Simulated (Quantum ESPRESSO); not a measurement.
# EuCuSb: which magnetic order is lowest

Does EuCuSb prefer parallel or opposed moments, or none?

Program: Quantum ESPRESSO 7.5. Level of theory: PBE with U = 6 eV on Eu f (atomic projectors); plane waves with SSSP 1.3 efficiency PBE potentials, no spin-orbit coupling. Results are calculated unless marked as measured.

## 1. The structure

Symmetry: P6_3/mmc, No. 194, hexagonal system. Conventional cell: a = 4.513 Å, b = 4.513 Å, c = 8.546 Å, α = 90.00°, β = 90.00°, γ = 120.00°. Nearest to Eu lie 6 Cu at 3.37 Å and 6 Sb at 3.37 Å. Cu has 3 Sb at 2.61 Å and 6 Eu at 3.37 Å nearest. Nearest to Sb lie 3 Cu at 2.61 Å and 6 Eu at 3.37 Å. Farther neighbours are not listed.

The cell comes from Materials Project 2023-11-01, a database of computed structures, and need not be the stable phase.

## 2. Start 1: ferro ++

The signs are those of the starting moments on the seeded atoms, the atoms that are given a moment.

Input file pw.in:

```
&CONTROL
  calculation = 'scf'
  prefix = 'pwscf'
  outdir = './tmp'
  pseudo_dir = './pseudo'
  disk_io = 'nowf'
/
&SYSTEM
  ibrav = 0
  celldm(1) = 8
  nat = 6
  ntyp = 3
  ecutwfc = 55
  ecutrho = 440
  nbnd = 62
  occupations = 'smearing'
  smearing = 'fd'
  degauss = 0.00367493
  nspin = 2
  starting_magnetization(1) = 0.4118
  starting_magnetization(2) = 0
  starting_magnetization(3) = 0
/
&ELECTRONS
  conv_thr = 1.2d-08
  electron_maxstep = 150
  mixing_beta = 0.3
/
ATOMIC_SPECIES
Eu    151.9640 Eu.paw.z_17.atompaw.wentzcovitch.v1.2.upf
Cu     63.5460 Cu.paw.z_11.ld1.psl.v1.0.0-low.upf
Sb    121.7600 sb_pbe_v1.4.uspp.F.UPF
CELL_PARAMETERS alat
   1.0660417500545    0.0000000000000    0.0000000000000
  -0.5330208750273    0.9232193203602    0.0000000000000
   0.0000000000000    0.0000000000000    2.0186999326315
ATOMIC_POSITIONS crystal
Eu      0.0000000000    0.0000000000    0.0000000000
Eu      0.0000000000    0.0000000000    0.5000000000
Cu      0.3333333300    0.6666666700    0.7500000000
Cu      0.6666666700    0.3333333300    0.2500000000
Sb      0.3333333300    0.6666666700    0.2500000000
Sb      0.6666666700    0.3333333300    0.7500000000
K_POINTS automatic
8 8 4 0 0 0
HUBBARD {atomic}
U Eu-4f 6.0000
```

Command:

```sh
$ OMP_NUM_THREADS=1 mpirun -n 4 pw.x -nk 4 -in pw.in > pw.out
```

The program printed:

```text
Program PWSCF v.7.5 starts

     file Eu.paw.z_17.atompaw.wentzcovitch.v1.2.upf: wavefunction(s)  6S 0P 5D 0D 4F 0F renormalized
     file Cu.paw.z_11.ld1.psl.v1.0.0-low.upf: wavefunction(s)  4S 3D renormalized
     Message from routine setup:
     using ibrav=0 with symmetry is DISCOURAGED, use correct ibrav instead

     K-points division:     npool     =       4
     Subspace diagonalization in iterative solution of the eigenvalue problem:

     G-vector sticks info
     --------------------
     sticks:   dense  smooth     PW     G-vecs:    dense   smooth      PW
     Sum        2221    1099    313               158579    56003    8549

     Using Slab Decomposition

     bravais-lattice index     =            0
     lattice parameter (alat)  =       8.0000  a.u.
     unit-cell volume          =    1017.2339 (a.u.)^3
     number of atoms/cell      =            6
     number of atomic types    =            3
     number of electrons       =        86.00
     number of Kohn-Sham states=           62
     kinetic-energy cutoff     =      55.0000  Ry
     charge density cutoff     =     440.0000  Ry
     scf convergence threshold =      1.2E-08
     mixing beta               =       0.3000
     number of iterations used =            8  plain     mixing
     Exchange-correlation=  SLA  PW   PBX  PBC
                           (   1   4   3   4   0   0   0)
     Hubbard projectors: atomic
     Hubbard parameters of DFT+U (Dudarev formulation) in eV:
     U(Eu-4f) =  6.0000

     Internal variables: lda_plus_u =T, lda_plus_u_kind = 0

     Internal variables: orbital_resolved =F, hub_pot_fix =F, apply_U = F

     celldm(1)=   8.000000  celldm(2)=   0.000000  celldm(3)=   0.000000
     celldm(4)=   0.000000  celldm(5)=   0.000000  celldm(6)=   0.000000

     crystal axes: (cart. coord. in units of alat)
               a(1) = (   1.066042   0.000000   0.000000 )
               a(2) = (  -0.533021   0.923219   0.000000 )
               a(3) = (   0.000000   0.000000   2.018700 )

     reciprocal axes: (cart. coord. in units 2 pi/alat)
               b(1) = (  0.938050  0.541583 -0.000000 )
               b(2) = (  0.000000  1.083166  0.000000 )
               b(3) = (  0.000000 -0.000000  0.495368 )

     PseudoPot. # 1 for Eu read from file:
     Eu.paw.z_17.atompaw.wentzcovitch.v1.2.upf
     Pseudo is Projector augmented-wave + core cor, Zval = 17.0
     Generated using ATOMPAW code
     Shape of augmentation charge: BESSEL
     Using radial grid of 1109 points,  8 beta functions with:
                l(1) =   0
                l(2) =   0
                l(3) =   1
                l(4) =   1
                l(5) =   2
                l(6) =   2
                l(7) =   3
                l(8) =   3
     Q(r) pseudized with 0 coefficients

     PseudoPot. # 2 for Cu read from file:
     Cu.paw.z_11.ld1.psl.v1.0.0-low.upf
     Pseudo is Projector augmented-wave + core cor, Zval = 11.0
     Generated using &quot;atomic&quot; code by A. Dal Corso  v.6.3MaX
     Shape of augmentation charge: PSQ
     Using radial grid of 1199 points,  6 beta functions with:
                l(1) =   0
                l(2) =   0
                l(3) =   1
                l(4) =   1
                l(5) =   2
                l(6) =   2
     Q(r) pseudized with 0 coefficients

     PseudoPot. # 3 for Sb read from file:
     sb_pbe_v1.4.uspp.F.UPF
     Pseudo is Ultrasoft + core correction, Zval = 15.0
     Generated by new atomic code, or converted to UPF format
     Using radial grid of  891 points,  6 beta functions with:
                l(1) =   0
                l(2) =   0
                l(3) =   1
                l(4) =   1
                l(5) =   2
                l(6) =   2
     Q(r) pseudized with  8 coefficients,  rinner =    1.350   1.350   1.350
                                                       1.350   1.350

     atomic species   valence    mass     pseudopotential
     Eu               17.00   151.96400     Eu( 1.00)
     Cu               11.00    63.54600     Cu( 1.00)
     Sb               15.00   121.76000     Sb( 1.00)

     Starting magnetic structure
     atomic species   magnetization
     Eu              0.412
     Cu              0.000
     Sb              0.000

     24 Sym. Ops., with inversion, found (12 have fractional translation)

   Cartesian axes

     site n.     atom                  positions (alat units)
         1        Eu     tau(   1) = (   0.0000000   0.0000000   0.0000000  )
         2        Eu     tau(   2) = (   0.0000000   0.0000000   1.0093500  )
         3        Cu     tau(   3) = (  -0.0000000   0.6154795   1.5140249  )
         4        Cu     tau(   4) = (   0.5330209   0.3077398   0.5046750  )
         5        Sb     tau(   5) = (  -0.0000000   0.6154795   0.5046750  )
         6        Sb     tau(   6) = (   0.5330209   0.3077398   1.5140249  )

     number of k points=    30  Fermi-Dirac smearing, width (Ry)=  0.0037
                       cart. coord. in units 2pi/alat
        k(    1) = (   0.0000000   0.0000000   0.0000000), wk =   0.0039062
        k(    2) = (   0.0000000   0.0000000   0.1238421), wk =   0.0078125
        k(    3) = (   0.0000000   0.0000000  -0.2476842), wk =   0.0039062
        k(    4) = (   0.0000000   0.1353958   0.0000000), wk =   0.0234375
        k(    5) = (   0.0000000   0.1353958   0.1238421), wk =   0.0468750
        [... 25 further k-points ...]

     Dense  grid:   158579 G-vectors     FFT dimensions: (  60,  60, 108)

     Smooth grid:    56003 G-vectors     FFT dimensions: (  45,  45,  80)

     Generating pointlists ...
     new r_m :   0.3283 (alat units)  2.6266 (a.u.) for type    1
     new r_m :   0.2539 (alat units)  2.0311 (a.u.) for type    2
     new r_m :   0.2539 (alat units)  2.0311 (a.u.) for type    3

     Initial potential from superposition of free atoms

     starting charge      83.9901, renormalised to      86.0000

     STARTING HUBBARD OCCUPATIONS:

     =================== HUBBARD OCCUPATIONS ===================
     ------------------------ ATOM    1 ------------------------
     Tr[ns(  1)] (up, down, total) =   6.00000  0.00000  6.00000
     Atomic magnetic moment for atom   1 =   6.00000
     [... lines left out ...]
     ------------------------ ATOM    2 ------------------------
     Tr[ns(  2)] (up, down, total) =   6.00000  0.00000  6.00000
     Atomic magnetic moment for atom   2 =   6.00000
     [... lines left out ...]
     Number of occupied Hubbard levels =   12.0000

     Atomic wfc used for Hubbard projectors are NOT orthogonalized

     Starting wfcs are  100 randomized atomic wfcs
     Checking if some PAW data can be deallocated...

     Self-consistent Calculation

     iteration #  1     ecut=    55.00 Ry     beta= 0.30
     Davidson diagonalization with overlap
     ethr =  1.00E-02,  avg # of iterations =  2.5

     =================== HUBBARD OCCUPATIONS ===================
     ------------------------ ATOM    1 ------------------------
     Tr[ns(  1)] (up, down, total) =   6.98617  0.01577  7.00194
     Atomic magnetic moment for atom   1 =   6.97040
     [... lines left out ...]
     ------------------------ ATOM    2 ------------------------
     Tr[ns(  2)] (up, down, total) =   6.98617  0.01577  7.00194
     Atomic magnetic moment for atom   2 =   6.97040
     [... lines left out ...]
     Number of occupied Hubbard levels =   14.0039

     total energy              =   -2078.83411260 Ry
     estimated scf accuracy    <       6.38785462 Ry

     total magnetization       =    14.85 Bohr mag/cell
     absolute magnetization    =    16.03 Bohr mag/cell

     iteration #  2     ecut=    55.00 Ry     beta= 0.30
     Davidson diagonalization with overlap
     ethr =  7.43E-03,  avg # of iterations =  2.3

     total energy              =   -2081.17300423 Ry
     estimated scf accuracy    <       3.91216470 Ry

     total magnetization       =    13.92 Bohr mag/cell
     absolute magnetization    =    14.14 Bohr mag/cell

     iteration #  3     ecut=    55.00 Ry     beta= 0.30
     Davidson diagonalization with overlap
     ethr =  4.55E-03,  avg # of iterations =  2.0

     total energy              =   -2081.31170360 Ry
     estimated scf accuracy    <       0.84455831 Ry

     total magnetization       =    14.04 Bohr mag/cell
     absolute magnetization    =    14.54 Bohr mag/cell

     [... further iterations left out ...]

     iteration # 11     ecut=    55.00 Ry     beta= 0.30
     Davidson diagonalization with overlap
     ethr =  2.66E-09,  avg # of iterations =  5.2

     total energy              =   -2081.43789914 Ry
     estimated scf accuracy    <       0.00000522 Ry

     total magnetization       =    14.04 Bohr mag/cell
     absolute magnetization    =    14.35 Bohr mag/cell

     iteration # 12     ecut=    55.00 Ry     beta= 0.30
     Davidson diagonalization with overlap
     ethr =  2.66E-09,  avg # of iterations =  2.5

     total energy              =   -2081.43789886 Ry
     estimated scf accuracy    <       0.00000654 Ry

     total magnetization       =    14.04 Bohr mag/cell
     absolute magnetization    =    14.35 Bohr mag/cell

     iteration # 13     ecut=    55.00 Ry     beta= 0.30
     Davidson diagonalization with overlap
     ethr =  2.66E-09,  avg # of iterations =  2.0

     total energy              =   -2081.43789954 Ry
     estimated scf accuracy    <       0.00000031 Ry

     total magnetization       =    14.04 Bohr mag/cell
     absolute magnetization    =    14.34 Bohr mag/cell

     iteration # 14     ecut=    55.00 Ry     beta= 0.30
     Davidson diagonalization with overlap
     ethr =  3.66E-10,  avg # of iterations =  3.9

     Magnetic moment per site  (integrated on atomic sphere of radius R)
     atom   1 (R=0.328)  charge= 15.2421  magn=  6.9318
     atom   2 (R=0.328)  charge= 15.2421  magn=  6.9318
     atom   3 (R=0.254)  charge=  9.8594  magn= -0.0162
     atom   4 (R=0.254)  charge=  9.8594  magn= -0.0162
     atom   5 (R=0.254)  charge= 12.0299  magn= -0.0342
     atom   6 (R=0.254)  charge= 12.0299  magn= -0.0342

     End of self-consistent calculation

     =================== HUBBARD OCCUPATIONS ===================
     ------------------------ ATOM    1 ------------------------
     Tr[ns(  1)] (up, down, total) =   6.93157  0.00980  6.94137
     Atomic magnetic moment for atom   1 =   6.92177
     [... lines left out ...]
     ------------------------ ATOM    2 ------------------------
     Tr[ns(  2)] (up, down, total) =   6.93157  0.00980  6.94137
     Atomic magnetic moment for atom   2 =   6.92177
     [... lines left out ...]
     Number of occupied Hubbard levels =   13.8827

     [... lines left out ...]
     the Fermi energy is    11.2673 ev

!    total energy              =   -2081.43789973 Ry
     estimated scf accuracy    <          8.7E-09 Ry
     smearing contrib. (-TS)   =      -0.00035060 Ry
     internal energy E=F+TS    =   -2081.43754913 Ry

     The total energy is F=E-TS. E is the sum of the following terms:
     one-electron contribution =    -404.83946863 Ry
     hartree contribution      =     279.01265574 Ry
     xc contribution           =    -220.38469814 Ry
     ewald contribution        =    -642.17097370 Ry
     Hubbard energy            =       0.03418222 Ry
     one-center paw contrib.   =   -1093.08924661 Ry

     total magnetization       =    14.04 Bohr mag/cell
     absolute magnetization    =    14.34 Bohr mag/cell

     convergence has been achieved in  14 iterations

=------------------------------------------------------------------------------=
   JOB DONE.
=------------------------------------------------------------------------------=
```

Elapsed: 5.5 min, on 4 MPI ranks of Arm Neoverse V1, shared host; peak memory 2.5 GiB; 22 min of CPU time.

Spin moment in the atom's sphere by atom:

| atom | spin moment in the atom's sphere (μB) |
| --- | --- |
| Eu1 | 6.93 |
| Eu2 | 6.93 |
| Cu3 | -0.02 |
| Cu4 | -0.02 |
| Sb5 | -0.03 |
| Sb6 | -0.03 |

Numbers from this step:

* smearing term TS: 0.004770 eV
* magnetization: 14.04 μB
* absolute magnetization: 14.34 μB
* final state: ferromagnetic

(Part 1 of 2 ends here.)

[Logs and program files are shortened in this print: banners, set-up blocks, solver, clock and traceback lines can be left out without a mark of their own.]

[Logs are printed without paths, hosts, clocks, repeated set-up lines and the standing remarks that a program may print on its own settings, such as how far it seeks lower states.]

[Hosts, paths, dates, database ids (printed as entryN), source tags and the programs' standing remarks are cut or masked in the printed files.]

[Where a cell is said to come from a database of computed structures, the database is the Materials Project.]
